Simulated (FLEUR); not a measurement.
# How the functional moves the magnetism of GaFe3

How far do the magnetic results of GaFe3 hang on the functional?

Method: several functionals; all-electron FLAPW, Dirac cores, scalar-relativistic bands, in FLEUR MaX-R8.1.

Report form: the programs' logs are mostly left out.

### Step 1. The structure

The structure is cubic, space group Pm-3m (No. 221). Conventional cell: a = 3.701 Å, b = 3.701 Å, c = 3.701 Å, α = 90.00°, β = 90.00°, γ = 90.00°. Nearest to Ga lie 12 Fe at 2.62 Å. Fe has 4 Ga at 2.62 Å and 8 Fe at 2.62 Å nearest. Farther neighbours are not listed.

Structure file:

```xyz
4
Lattice="3.7010 0.0000 0.0000 0.0000 3.7010 0.0000 0.0000 0.0000 3.7010" Properties=species:S:1:pos:R:3 pbc="T T T"
Ga    0.0000    0.0000    0.0000
Fe    0.0000    1.8505    1.8505
Fe    1.8505    0.0000    1.8505
Fe    1.8505    1.8505    0.0000
```

### Step 2. Set 1 (LDA (VWN)), start ferro +++

Each set takes another functional on the same cell and mesh.

inpgen writes inp.xml from crystal.txt; cutoffs, mixing, functional, smearing and local orbitals are then set in the file. The k list default-1 (kpts.xml, not shown) is a Γ-centred 8×8×8 mesh; where the ranks do not divide the number of points, some are split in two of half the weight.

inp.xml reads:

```
<?xml version="1.0" encoding="UTF-8" standalone="no"?>
<fleurInput fleurInputVersion="0.39">
   <comment>
      GaFe3
   </comment>
   <calculationSetup>
      <cutoffs Kmax="3.6" Gmax="14.4" GmaxXC="14.4" numbands="0"/>
      <scfLoop itmax="90" minDistance="0.00002" maxIterBroyd="15" imix="Anderson" alpha="0.05" precondParam="0.0" spinf="2.0" sdNocoIR="T"/>
      <coreElectrons ctail="T" frcor="F" kcrel="0" coretail_lmax="0"/>
      <xcFunctional name="vwn" relativisticCorrections="F"/>
      <magnetism jspins="2"/>
      <soc l_soc="F" theta="0.0" phi="0.0" spav="F"/>
      <expertModes spex="0" secvar="F"/>
      <geometryOptimization l_f="F" forcealpha="1.0" forcemix="BFGS" epsdisp="0.00001" epsforce="0.00001"/>
      <ldaU l_linMix="F" mixParam="0.05" spinf="1.0"/>
   </calculationSetup>
   <cell>
      <bzIntegration valenceElectrons="61.0" mode="hist" fermiSmearingEnergy="0.00183747">
         <kPointListSelection listName="default-1"/>
         <xi:include xmlns:xi="http://www.w3.org/2001/XInclude" href="kpts.xml"> </xi:include>
      </bzIntegration>
      <xi:include xmlns:xi="http://www.w3.org/2001/XInclude" href="sym.xml"> </xi:include>
      <bulkLattice scale="1.0">
         <bravaisMatrix>
            <row-1>    6.9938763871446001     0.0000000000000000     0.0000000000000000</row-1>
            <row-2>    0.0000000000000000     6.9938763871446001     0.0000000000000000</row-2>
            <row-3>    0.0000000000000000     0.0000000000000000     6.9938763871446001</row-3>
         </bravaisMatrix>
      </bulkLattice>
   </cell>
   <atomSpecies>
      <species name="Gallium (Ga)" element="Ga" atomicNumber="31">
         <mtSphere radius="2.41" gridPoints="797" logIncrement="0.016"/>
         <atomicCutoffs lmax="10" lnonsphr="8"/>
         <electronConfig flipSpins="F">
            <coreConfig>(1s1/2) (2s1/2) (2p1/2) (2p3/2) (3s1/2) (3p1/2) (3p3/2)</coreConfig>
            <valenceConfig>(4s1/2) (3d3/2) (3d5/2) (4p1/2) (4p3/2)</valenceConfig>
            <stateOccupation state="(4p1/2)" spinUp="0.166667" spinDown="0.166667"/>
            <stateOccupation state="(4p3/2)" spinUp="0.333333" spinDown="0.333333"/>
         </electronConfig>
         <energyParameters s="4" p="4" d="3" f="4"/>
      </species>
      <species name="Iron (Fe) 2.800" element="Fe" atomicNumber="26">
         <mtSphere radius="2.41" gridPoints="797" logIncrement="0.015"/>
         <atomicCutoffs lmax="10" lnonsphr="8"/>
         <electronConfig flipSpins="F">
            <coreConfig>(1s1/2) (2s1/2) (2p1/2) (2p3/2)</coreConfig>
            <valenceConfig>(3s1/2) (3p1/2) (3p3/2) (4s1/2) (3d3/2) (3d5/2)</valenceConfig>
            <stateOccupation state="(3d3/2)" spinUp="1.4" spinDown="1.0"/>
            <stateOccupation state="(3d5/2)" spinUp="3.0" spinDown="0.6"/>
         </electronConfig>
         <energyParameters s="4" p="4" d="3" f="4"/>
         <lo type="SCLO" l="0" n="3" eDeriv="0"/>
         <lo type="SCLO" l="1" n="3" eDeriv="0"/>
      </species>
   </atomSpecies>
   <atomGroups>
      <atomGroup species="Gallium (Ga)">
         <relPos label="                   1">.0000000000 .0000000000 .0000000000</relPos>
         <force calculate="T" relaxXYZ="TTT"/>
      </atomGroup>
      <atomGroup species="Iron (Fe) 2.800">
         <relPos label="                   2">.0000000000 1.000/2.000 1.000/2.000</relPos>
         <relPos label="                   3">1.000/2.000 .0000000000 1.000/2.000</relPos>
         <relPos label="                   4">1.000/2.000 1.000/2.000 .0000000000</relPos>
         <force calculate="T" relaxXYZ="TTT"/>
      </atomGroup>
   </atomGroups>
   <output dos="F" band="F" slice="F">
      <bandDOS minEnergy="-.5*Htr" maxEnergy="0.5*Htr" sigma="0.015" storeEVData="T"/>
      <plotting iplot="0" polar="F">
         <plot TwoD="T" vec1="  1.0  0.0  0.0" vec2="  0.0  1.0  0.0" vec3="  0.0  0.0  1.0" zero="  0.0  0.0  0.0" file="plot"/>
      </plotting>
      <moessbauerParams electricFieldGradient="F" isomerShift="F" coreHyperfine="F" valenceHyperfine="F"/>
   </output>
</fleurInput>
```

crystal.txt reads:

```
GaFe3
&input film=F cartesian=F /
3.70100000000  0.00000000000  0.00000000000
0.00000000000  3.70100000000  0.00000000000
0.00000000000  0.00000000000  3.70100000000
1.8897261246
1.0 1.0 1.0

4
31 0.00000000000  0.00000000000  0.00000000000
26 0.00000000000  0.50000000000  0.50000000000 : 2.800
26 0.50000000000  0.00000000000  0.50000000000 : 2.800
26 0.50000000000  0.50000000000  0.00000000000 : 2.800

&kpt div1=8 div2=8 div3=8 gamma=T /
```

Launch:

```console
$ OMP_NUM_THREADS=1 inpgen -f crystal.txt > inpgen.log  # inp.xml is then edited as shown
$ OMP_NUM_THREADS=1 mpirun -n 2 fleur_MPI > fleur.log
```

Elapsed: 47 s, on 2 MPI ranks of Arm Neoverse V2, shared host; peak memory 0.14 GiB.

Spin moment in the muffin-tin sphere by atom:

```tsv
atom	spin moment in the muffin-tin sphere (μB)
Ga1	-0.11
Fe2	2.39
Fe3	2.39
Fe4	2.39
```

This step gave:

```yaml
free_energy: -156550.4860 eV
program_s_band_gap_on_this_mesh_in_a_metal_only_a_level_spacing: 0.005507 eV
magnetization: 6.984 μB
final_state: ferromagnetic, with opposed induced moments
```

After 20 cycles the largest moment stands at 2.39 μB.

### Step 3. Set 1 (LDA (VWN)), start ferri ++-

The second start gives the energy difference between the two end states, the quantity that is followed from set to set.

Changes to inp.xml since step 2:

```diff
@@ -55,2 +55,15 @@
       </species>
+      <species name="Iron (Fe) -2.800" element="Fe" atomicNumber="26">
+         <mtSphere radius="2.41" gridPoints="797" logIncrement="0.015"/>
+         <atomicCutoffs lmax="10" lnonsphr="8"/>
+         <electronConfig flipSpins="F">
+            <coreConfig>(1s1/2) (2s1/2) (2p1/2) (2p3/2)</coreConfig>
+            <valenceConfig>(3s1/2) (3p1/2) (3p3/2) (4s1/2) (3d3/2) (3d5/2)</valenceConfig>
+            <stateOccupation state="(3d3/2)" spinUp="1.0" spinDown="1.4"/>
+            <stateOccupation state="(3d5/2)" spinUp="0.6" spinDown="3.0"/>
+         </electronConfig>
+         <energyParameters s="4" p="4" d="3" f="4"/>
+         <lo type="SCLO" l="0" n="3" eDeriv="0"/>
+         <lo type="SCLO" l="1" n="3" eDeriv="0"/>
+      </species>
    </atomSpecies>
@@ -64,2 +77,5 @@
          <relPos label="                   3">1.000/2.000 .0000000000 1.000/2.000</relPos>
+         <force calculate="T" relaxXYZ="TTT"/>
+      </atomGroup>
+      <atomGroup species="Iron (Fe) -2.800">
          <relPos label="                   4">1.000/2.000 1.000/2.000 .0000000000</relPos>
```

Changes to crystal.txt since step 2:

```diff
@@ -12,3 +12,3 @@
 26 0.50000000000  0.00000000000  0.50000000000 : 2.800
-26 0.50000000000  0.50000000000  0.00000000000 : 2.800
+26 0.50000000000  0.50000000000  0.00000000000 : -2.800
```

Elapsed: 2.4 min, on 2 MPI ranks; peak memory 0.18 GiB.

Spin moment in the muffin-tin sphere by atom:

```tsv
atom	spin moment in the muffin-tin sphere (μB)
Ga1	-0.02
Fe2	2.07
Fe3	2.07
Fe4	-2.03
```

This step gave:

| Item | Value |
| --- | --- |
| free energy | -156549.7718 eV |
| program's band gap on this mesh (in a metal only a level spacing) | 0.003686 eV |
| magnetization | 2.072 μB |
| final state | ferrimagnetic |

This start lies +238.1 meV a seeded atom from the first; its largest moment is 2.07 μB.

### Step 4. Set 2 (PBE), start ferro +++

Changes to inp.xml since step 3:

```diff
@@ -9,3 +9,3 @@
       <coreElectrons ctail="T" frcor="F" kcrel="0" coretail_lmax="0"/>
-      <xcFunctional name="vwn" relativisticCorrections="F"/>
+      <xcFunctional name="pbe" relativisticCorrections="F"/>
       <magnetism jspins="2"/>
@@ -55,15 +55,2 @@
       </species>
-      <species name="Iron (Fe) -2.800" element="Fe" atomicNumber="26">
-         <mtSphere radius="2.41" gridPoints="797" logIncrement="0.015"/>
-         <atomicCutoffs lmax="10" lnonsphr="8"/>
-         <electronConfig flipSpins="F">
-            <coreConfig>(1s1/2) (2s1/2) (2p1/2) (2p3/2)</coreConfig>
-            <valenceConfig>(3s1/2) (3p1/2) (3p3/2) (4s1/2) (3d3/2) (3d5/2)</valenceConfig>
-            <stateOccupation state="(3d3/2)" spinUp="1.0" spinDown="1.4"/>
-            <stateOccupation state="(3d5/2)" spinUp="0.6" spinDown="3.0"/>
-         </electronConfig>
-         <energyParameters s="4" p="4" d="3" f="4"/>
-         <lo type="SCLO" l="0" n="3" eDeriv="0"/>
-         <lo type="SCLO" l="1" n="3" eDeriv="0"/>
-      </species>
    </atomSpecies>
@@ -77,5 +64,2 @@
          <relPos label="                   3">1.000/2.000 .0000000000 1.000/2.000</relPos>
-         <force calculate="T" relaxXYZ="TTT"/>
-      </atomGroup>
-      <atomGroup species="Iron (Fe) -2.800">
          <relPos label="                   4">1.000/2.000 1.000/2.000 .0000000000</relPos>
```

Changes to crystal.txt since step 3:

```diff
@@ -12,3 +12,3 @@
 26 0.50000000000  0.00000000000  0.50000000000 : 2.800
-26 0.50000000000  0.50000000000  0.00000000000 : -2.800
+26 0.50000000000  0.50000000000  0.00000000000 : 2.800
```

It took 54 s on 2 MPI ranks; peak memory 0.17 GiB; 1.8 min of CPU time.

Read from the output:

| Property | Result |
| --- | --- |
| free energy | -156806.9538 eV |
| program's band gap on this mesh (in a metal only a level spacing) | 0.06148 eV |
| magnetization | 7.029 μB |
| final state | ferromagnetic, with opposed induced moments |
| largest moment | 2.438 μB |

The largest moment moves by +0.05 μB from set 1, at 1.1 times its CPU time.

### Step 5. Set 2 (PBE), start ferri ++-

Changes to inp.xml since step 4:

```diff
@@ -55,2 +55,15 @@
       </species>
+      <species name="Iron (Fe) -2.800" element="Fe" atomicNumber="26">
+         <mtSphere radius="2.41" gridPoints="797" logIncrement="0.015"/>
+         <atomicCutoffs lmax="10" lnonsphr="8"/>
+         <electronConfig flipSpins="F">
+            <coreConfig>(1s1/2) (2s1/2) (2p1/2) (2p3/2)</coreConfig>
+            <valenceConfig>(3s1/2) (3p1/2) (3p3/2) (4s1/2) (3d3/2) (3d5/2)</valenceConfig>
+            <stateOccupation state="(3d3/2)" spinUp="1.0" spinDown="1.4"/>
+            <stateOccupation state="(3d5/2)" spinUp="0.6" spinDown="3.0"/>
+         </electronConfig>
+         <energyParameters s="4" p="4" d="3" f="4"/>
+         <lo type="SCLO" l="0" n="3" eDeriv="0"/>
+         <lo type="SCLO" l="1" n="3" eDeriv="0"/>
+      </species>
    </atomSpecies>
@@ -64,2 +77,5 @@
          <relPos label="                   3">1.000/2.000 .0000000000 1.000/2.000</relPos>
+         <force calculate="T" relaxXYZ="TTT"/>
+      </atomGroup>
+      <atomGroup species="Iron (Fe) -2.800">
          <relPos label="                   4">1.000/2.000 1.000/2.000 .0000000000</relPos>
```

Changes to crystal.txt since step 4:

```diff
@@ -12,3 +12,3 @@
 26 0.50000000000  0.00000000000  0.50000000000 : 2.800
-26 0.50000000000  0.50000000000  0.00000000000 : 2.800
+26 0.50000000000  0.50000000000  0.00000000000 : -2.800
```

Wall time 2.5 min (2 MPI ranks); peak memory 0.21 GiB.

Read from the output:

```
free energy                                                       : -156806.1829 eV
program's band gap on this mesh (in a metal only a level spacing) : 0.002622 eV
magnetization                                                     : 2.167 μB
final state                                                       : ferrimagnetic
largest moment                                                    : 2.203 μB
```

This start lies +257.0 meV a seeded atom from the first, a change of +18.9 meV since set 1; its largest moment is 2.20 μB.

### Step 6. Set 3 (PBEsol), start ferro +++

Changes to inp.xml since step 5:

```diff
@@ -9,3 +9,3 @@
       <coreElectrons ctail="T" frcor="F" kcrel="0" coretail_lmax="0"/>
-      <xcFunctional name="pbe" relativisticCorrections="F"/>
+      <xcFunctional name="PBEs" relativisticCorrections="F"/>
       <magnetism jspins="2"/>
@@ -55,15 +55,2 @@
       </species>
-      <species name="Iron (Fe) -2.800" element="Fe" atomicNumber="26">
-         <mtSphere radius="2.41" gridPoints="797" logIncrement="0.015"/>
-         <atomicCutoffs lmax="10" lnonsphr="8"/>
-         <electronConfig flipSpins="F">
-            <coreConfig>(1s1/2) (2s1/2) (2p1/2) (2p3/2)</coreConfig>
-            <valenceConfig>(3s1/2) (3p1/2) (3p3/2) (4s1/2) (3d3/2) (3d5/2)</valenceConfig>
-            <stateOccupation state="(3d3/2)" spinUp="1.0" spinDown="1.4"/>
-            <stateOccupation state="(3d5/2)" spinUp="0.6" spinDown="3.0"/>
-         </electronConfig>
-         <energyParameters s="4" p="4" d="3" f="4"/>
-         <lo type="SCLO" l="0" n="3" eDeriv="0"/>
-         <lo type="SCLO" l="1" n="3" eDeriv="0"/>
-      </species>
    </atomSpecies>
@@ -77,5 +64,2 @@
          <relPos label="                   3">1.000/2.000 .0000000000 1.000/2.000</relPos>
-         <force calculate="T" relaxXYZ="TTT"/>
-      </atomGroup>
-      <atomGroup species="Iron (Fe) -2.800">
          <relPos label="                   4">1.000/2.000 1.000/2.000 .0000000000</relPos>
```

Changes to crystal.txt since step 5:

```diff
@@ -12,3 +12,3 @@
 26 0.50000000000  0.00000000000  0.50000000000 : 2.800
-26 0.50000000000  0.50000000000  0.00000000000 : -2.800
+26 0.50000000000  0.50000000000  0.00000000000 : 2.800
```

Wall time 47 s (2 MPI ranks); peak memory 0.16 GiB; 94 s of CPU time.

Read from the output:

* free energy: -156672.1562 eV
* program's band gap on this mesh (in a metal only a level spacing): 0.007223 eV
* magnetization: 7.035 μB
* final state: ferromagnetic, with opposed induced moments
* largest moment: 2.428 μB

The largest moment moves by -0.01 μB from set 2, at 0.87 times its CPU time.

### Step 7. Set 3 (PBEsol), start ferri ++-

Changes to inp.xml since step 6:

```diff
@@ -55,2 +55,15 @@
       </species>
+      <species name="Iron (Fe) -2.800" element="Fe" atomicNumber="26">
+         <mtSphere radius="2.41" gridPoints="797" logIncrement="0.015"/>
+         <atomicCutoffs lmax="10" lnonsphr="8"/>
+         <electronConfig flipSpins="F">
+            <coreConfig>(1s1/2) (2s1/2) (2p1/2) (2p3/2)</coreConfig>
+            <valenceConfig>(3s1/2) (3p1/2) (3p3/2) (4s1/2) (3d3/2) (3d5/2)</valenceConfig>
+            <stateOccupation state="(3d3/2)" spinUp="1.0" spinDown="1.4"/>
+            <stateOccupation state="(3d5/2)" spinUp="0.6" spinDown="3.0"/>
+         </electronConfig>
+         <energyParameters s="4" p="4" d="3" f="4"/>
+         <lo type="SCLO" l="0" n="3" eDeriv="0"/>
+         <lo type="SCLO" l="1" n="3" eDeriv="0"/>
+      </species>
    </atomSpecies>
@@ -64,2 +77,5 @@
          <relPos label="                   3">1.000/2.000 .0000000000 1.000/2.000</relPos>
+         <force calculate="T" relaxXYZ="TTT"/>
+      </atomGroup>
+      <atomGroup species="Iron (Fe) -2.800">
          <relPos label="                   4">1.000/2.000 1.000/2.000 .0000000000</relPos>
```

Changes to crystal.txt since step 6:

```diff
@@ -12,3 +12,3 @@
 26 0.50000000000  0.00000000000  0.50000000000 : 2.800
-26 0.50000000000  0.50000000000  0.00000000000 : 2.800
+26 0.50000000000  0.50000000000  0.00000000000 : -2.800
```

Elapsed: 2.5 min, on 2 MPI ranks; peak memory 0.21 GiB; 5 min of CPU time.

Numbers from this step:

| Item | Value |
| --- | --- |
| free energy | -156671.3920 eV |
| program's band gap on this mesh (in a metal only a level spacing) | 0.002378 eV |
| magnetization | 2.155 μB |
| final state | ferrimagnetic |
| largest moment | 2.189 μB |

This start lies +254.7 meV a seeded atom from the first, a change of -2.2 meV since set 2; its largest moment is 2.19 μB.

### Step 8. Set 4 (revPBE), start ferro +++

Changes to inp.xml since step 7:

```diff
@@ -9,3 +9,3 @@
       <coreElectrons ctail="T" frcor="F" kcrel="0" coretail_lmax="0"/>
-      <xcFunctional name="PBEs" relativisticCorrections="F"/>
+      <xcFunctional name="rpbe" relativisticCorrections="F"/>
       <magnetism jspins="2"/>
@@ -55,15 +55,2 @@
       </species>
-      <species name="Iron (Fe) -2.800" element="Fe" atomicNumber="26">
-         <mtSphere radius="2.41" gridPoints="797" logIncrement="0.015"/>
-         <atomicCutoffs lmax="10" lnonsphr="8"/>
-         <electronConfig flipSpins="F">
-            <coreConfig>(1s1/2) (2s1/2) (2p1/2) (2p3/2)</coreConfig>
-            <valenceConfig>(3s1/2) (3p1/2) (3p3/2) (4s1/2) (3d3/2) (3d5/2)</valenceConfig>
-            <stateOccupation state="(3d3/2)" spinUp="1.0" spinDown="1.4"/>
-            <stateOccupation state="(3d5/2)" spinUp="0.6" spinDown="3.0"/>
-         </electronConfig>
-         <energyParameters s="4" p="4" d="3" f="4"/>
-         <lo type="SCLO" l="0" n="3" eDeriv="0"/>
-         <lo type="SCLO" l="1" n="3" eDeriv="0"/>
-      </species>
    </atomSpecies>
@@ -77,5 +64,2 @@
          <relPos label="                   3">1.000/2.000 .0000000000 1.000/2.000</relPos>
-         <force calculate="T" relaxXYZ="TTT"/>
-      </atomGroup>
-      <atomGroup species="Iron (Fe) -2.800">
          <relPos label="                   4">1.000/2.000 1.000/2.000 .0000000000</relPos>
```

Changes to crystal.txt since step 7:

```diff
@@ -12,3 +12,3 @@
 26 0.50000000000  0.00000000000  0.50000000000 : 2.800
-26 0.50000000000  0.50000000000  0.00000000000 : -2.800
+26 0.50000000000  0.50000000000  0.00000000000 : 2.800
```

Run time: 2.7 s. Hardware: 2 MPI ranks; peak memory 0.08 GiB.

The run ended with an error.

The program's message: “core-state search did not converge within the iteration limit; Continue with best solution found?”

### Step 9. Set 4 (revPBE), start ferri ++-

Changes to inp.xml since step 8:

```diff
@@ -55,2 +55,15 @@
       </species>
+      <species name="Iron (Fe) -2.800" element="Fe" atomicNumber="26">
+         <mtSphere radius="2.41" gridPoints="797" logIncrement="0.015"/>
+         <atomicCutoffs lmax="10" lnonsphr="8"/>
+         <electronConfig flipSpins="F">
+            <coreConfig>(1s1/2) (2s1/2) (2p1/2) (2p3/2)</coreConfig>
+            <valenceConfig>(3s1/2) (3p1/2) (3p3/2) (4s1/2) (3d3/2) (3d5/2)</valenceConfig>
+            <stateOccupation state="(3d3/2)" spinUp="1.0" spinDown="1.4"/>
+            <stateOccupation state="(3d5/2)" spinUp="0.6" spinDown="3.0"/>
+         </electronConfig>
+         <energyParameters s="4" p="4" d="3" f="4"/>
+         <lo type="SCLO" l="0" n="3" eDeriv="0"/>
+         <lo type="SCLO" l="1" n="3" eDeriv="0"/>
+      </species>
    </atomSpecies>
@@ -64,2 +77,5 @@
          <relPos label="                   3">1.000/2.000 .0000000000 1.000/2.000</relPos>
+         <force calculate="T" relaxXYZ="TTT"/>
+      </atomGroup>
+      <atomGroup species="Iron (Fe) -2.800">
          <relPos label="                   4">1.000/2.000 1.000/2.000 .0000000000</relPos>
```

Changes to crystal.txt since step 8:

```diff
@@ -12,3 +12,3 @@
 26 0.50000000000  0.00000000000  0.50000000000 : 2.800
-26 0.50000000000  0.50000000000  0.00000000000 : 2.800
+26 0.50000000000  0.50000000000  0.00000000000 : -2.800
```

Run time: 2.7 s. Hardware: 2 MPI ranks; peak memory 0.08 GiB.

The run ended with an error.

The program's message: “core-state search did not converge within the iteration limit; Continue with best solution found?”

(Continued in part 2 of 2.)

[Logs and program files are shortened in this print: banners, set-up blocks, solver, clock and traceback lines can be left out without a mark of their own.]

[Logs are printed without paths, hosts, clocks, repeated set-up lines and the standing remarks that a program may print on its own settings, such as how far it seeks lower states.]

[Hosts, paths, dates, database ids (printed as entryN), source tags and the programs' standing remarks are cut or masked in the printed files.]

[Where a cell is said to come from a database of computed structures, the database is the Materials Project.]
